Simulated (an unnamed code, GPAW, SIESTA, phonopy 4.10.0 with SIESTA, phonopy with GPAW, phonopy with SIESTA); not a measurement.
# GaSb (F-43m): zone-centre modes from displaced atoms, part 2 of 2

Wanted: relaxed cell and Γ modes of GaSb (F-43m), from more than one program.

GPAW 26.7.0; DFT LDA, scalar-relativistic, plane waves, GPAW PAW setups (first level; the others are named where they enter).

So far. Step 5 (Force constants by phonopy, GPAW LDA (own cell)): The lowest optical mode at Γ lies at 227 cm⁻¹. Step 7 (Forces on displaced atoms, SIESTA LDA DZP (own cell)): The largest force component is 0.12 eV/Å.

The database entry behind the starting cell differs from later determinations by our own check (about 0.4 % long), so it need not match the best structure at ambient conditions.

**8. From forces to phonons, SIESTA LDA DZP (own cell)**

Level of this step: DFT LDA, numerical atomic orbitals (DZP), PseudoDojo norm-conserving pseudopotentials converted to PSML (phonopy 4.10.0 with SIESTA).

phonons.py reads:

```python
import numpy as np
import phonopy

ph = phonopy.load('phonopy_disp.yaml', produce_fc=False, is_nac=False)
f = np.load('forces.npy')
ph.forces = f - f.mean(axis=1, keepdims=True)
ph.produce_force_constants()
ph.symmetrize_force_constants()
ph.run_qpoints([[0, 0, 0]])
print('THz', np.round(ph.qpoints.frequencies[0], 3))
ph.set_irreps([0, 0, 0], degeneracy_tolerance=0.05)
ph.show_irreps()
```

The run is started by

```bash
$ python phonons.py
```

The log of the run:

```text
THz [-0.     0.     0.     6.794  6.794  6.794]

-------------------------------
  Irreducible representations
-------------------------------
q-point: [0. 0. 0.]
Point group: -43m
Point group at q-point: -43m

Original rotation matrices:

     1         2         3         4         5         6
 --------  --------  --------  --------  --------  --------
  1  0  0   0  1  0   0  0  1  -1 -1 -1  -1 -1 -1   1  0  0
  0  1  0   0  0  1  -1 -1 -1   1  0  0   0  0  1  -1 -1 -1
  0  0  1  -1 -1 -1   1  0  0   0  1  0   0  1  0   0  0  1

     7         8         9        10        11        12
 --------  --------  --------  --------  --------  --------
  0  1  0   0  0  1  -1 -1 -1   1  0  0   0  1  0   0  0  1
  1  0  0   0  1  0   1  0  0   0  1  0   0  0  1  -1 -1 -1
 -1 -1 -1   1  0  0   0  0  1  -1 -1 -1   1  0  0   0  1  0

    13        14        15        16        17        18
 --------  --------  --------  --------  --------  --------
  1  0  0   0  1  0   0  0  1  -1 -1 -1   0  1  0   0  0  1
 -1 -1 -1   1  0  0   0  1  0   0  0  1  -1 -1 -1   1  0  0
  0  1  0   0  0  1  -1 -1 -1   1  0  0   0  0  1  -1 -1 -1

    19        20        21        22        23        24
 --------  --------  --------  --------  --------  --------
 -1 -1 -1   1  0  0   0  0  1  -1 -1 -1   1  0  0   0  1  0
  0  1  0   0  0  1   1  0  0   0  1  0   0  0  1  -1 -1 -1
  1  0  0   0  1  0   0  1  0   0  0  1  -1 -1 -1   1  0  0

Transformation matrix:

 0.000  0.500  0.500
-0.500 -0.500  0.000
 0.500 -0.000  0.500

Rotation matrices after transformation matrix:

     E        S4        C2        S4        C2        sgd
 --------  --------  --------  --------  --------  --------
  1  0  0   0  1  0  -1  0  0   0 -1  0   1  0  0   0  1  0
  0  1  0  -1  0  0   0 -1  0   1  0  0   0 -1  0   1  0  0
  0  0  1   0  0 -1   0  0  1   0  0 -1   0  0 -1   0  0  1

    C2        sgd       C3        sgd       C3        S4
 --------  --------  --------  --------  --------  --------
 -1  0  0   0 -1  0   0  0  1   0  0 -1   0  0  1   0  0 -1
  0  1  0  -1  0  0   1  0  0   0  1  0  -1  0  0   0 -1  0
  0  0 -1   0  0  1   0  1  0  -1  0  0   0 -1  0   1  0  0

    C3        sgd       C3        S4        C3        S4
 --------  --------  --------  --------  --------  --------
  0  0 -1   0  0  1   0  0 -1   0  0  1   0  1  0  -1  0  0
  1  0  0   0  1  0  -1  0  0   0 -1  0   0  0  1   0  0 -1
  0 -1  0   1  0  0   0  1  0  -1  0  0   1  0  0   0  1  0

    C3        sgd       C3        sgd       C3        S4
 --------  --------  --------  --------  --------  --------
  0 -1  0   1  0  0   0 -1  0   1  0  0   0  1  0  -1  0  0
  0  0  1   0  0 -1   0  0 -1   0  0  1   0  0 -1   0  0  1
 -1  0  0   0 -1  0   1  0  0   0  1  0  -1  0  0   0 -1  0

Character table:

  1 (  -0.000): T2
    ( 3,   0.0) ( 1, 180.0) ( 1, 180.0) ( 1, 180.0) ( 1, 180.0) ( 1,   0.0)
    ( 1, 180.0) ( 1,   0.0) ( 0,   0.0) ( 1,   0.0) ( 0,   0.0) ( 1, 180.0)
    ( 0,   0.0) ( 1,   0.0) ( 0,   0.0) ( 1, 180.0) ( 0,   0.0) ( 1, 180.0)
    ( 0,   0.0) ( 1,   0.0) ( 0,   0.0) ( 1,   0.0) ( 0,   0.0) ( 1, 180.0)

  4 (   6.794): T2
    ( 3,   0.0) ( 1, 180.0) ( 1, 180.0) ( 1, 180.0) ( 1, 180.0) ( 1,   0.0)
    ( 1, 180.0) ( 1,   0.0) ( 0,   0.0) ( 1,   0.0) ( 0,   0.0) ( 1, 180.0)
    ( 0,   0.0) ( 1,   0.0) ( 0,   0.0) ( 1, 180.0) ( 0,   0.0) ( 1, 180.0)
    ( 0,   0.0) ( 1,   0.0) ( 0,   0.0) ( 1,   0.0) ( 0,   0.0) ( 1, 180.0)
```

Worked out from the results:

```yaml
highest_optical_zone_centre_mode_no_lo_to_term: 226.6 cm⁻¹
lowest_optical_zone_centre_mode: 226.6 cm⁻¹
```

No LO-TO term; unit eigenvectors of the mass-weighted matrix. Modes at Γ, with each element's share of the kinetic energy:

```
mode  frequency (cm⁻¹)  symmetry  Ga %  Sb %
   1               0.0        T2    36    64
   2               0.0        T2    36    64
   3               0.0        T2    36    64
   4             226.6        T2    64    36
   5             226.6        T2    64    36
   6             226.6        T2    64    36
```

The highest optical mode goes from 226.8 cm⁻¹ in the first level to 226.6 cm⁻¹, in a cell 1.0 % larger.

**9. The two compared: GPAW LDA 600 (own cell) and SIESTA LDA DZP (own cell)**

Modes are matched by rank at each shared wavevector, so modes of unlike symmetry can be paired where their order differs.

Worked out from the results:

```yaml
root_mean_square_difference: 0.11 cm⁻¹
largest_difference: 0.11 cm⁻¹
```

Mode numbers are those of the first run; the acoustic modes at Γ are left out. Frequencies side by side, by row:

```
q (reciprocal lattice)  mode  GPAW LDA 600 (own cell) (cm⁻¹)  SIESTA LDA DZP (own cell) (cm⁻¹)
                 0 0 0     4                           226.8                             226.6
                 0 0 0     5                           226.8                             226.6
                 0 0 0     6                           226.8                             226.6
```

The largest difference on the solved modes is 0.11 cm⁻¹, 0.049 % of the first level's highest frequency.

**10. All levels side by side**

Results are set side by side.

Optical modes at the zone centre, no LO-TO term. Levels:

```
                    level  volume (Å³/atom)  highest (cm⁻¹)  median (cm⁻¹)  lowest optical (cm⁻¹)  imaginary modes
  GPAW LDA 600 (own cell)             27.67           226.8          226.8                  226.8                0
SIESTA LDA DZP (own cell)             27.96           226.6          226.6                  226.6                0
```

The highest mode spans 226.6 to 226.8 cm⁻¹ over the rows.

**11. Summary of results**

```yaml
space_group_after_relaxation: F-43m
highest_and_lowest_optical_mode_gpaw_lda_600_own_cell: 227 and 227 cm⁻¹
highest_and_lowest_optical_mode_siesta_lda_dzp_own_cell: 227 and 227 cm⁻¹
highest_optical_zone_centre_mode_no_lo_to_term_first_level: 226.8 cm⁻¹
```

**Reading.** With GPAW LDA the optical modes of GaSb at the zone centre lie at 227 cm⁻¹, so it is stable at Γ. Each in its own relaxed cell, SIESTA LDA DZP misses GPAW LDA 600 by 0.049 % of its highest frequency (root mean square). Where modes are paired by rank, a crossing of modes can hide larger changes than these shares show. No row of the table has an imaginary mode at the zone centre; other wavevectors were not solved. These are harmonic frequencies at zero temperature: anharmonic shifts and linewidths and thermal expansion are left out. Spin-orbit coupling is left out, which can matter for the heavy elements here. The functional closes or nearly closes the gap here, so the crystal was run with smearing as for a metal, whatever it is in nature. The electrons are smeared by 0.1 eV in the forces, which acts like an electron temperature; in a metal or semimetal, modes can move by several per cent with it and with the k mesh.

Measured cost of this study's runs, whether or not they are used above (LDA, GaSb, 2 atoms), on shared hosts:

| program | run | k-mesh | cutoff | basis | supercell | hardware | wall time |
| --- | --- | --- | --- | --- | --- | --- | --- |
| unnamed code | SCF | 6×6×6 | 420 eV | – | – | 4 threads of Intel Xeon Platinum 8488C (Sapphire Rapids) | 0.46 s |

[Host names and launcher messages were left out of these logs when they were recorded.]

[Logs are printed without paths, hosts, clocks, repeated set-up lines and the standing remarks that a program may print on its own settings, such as how far it seeks lower states.]

[Hosts, paths, dates, database ids (printed as entryN), source tags and the programs' standing remarks are cut or masked in the printed files.]
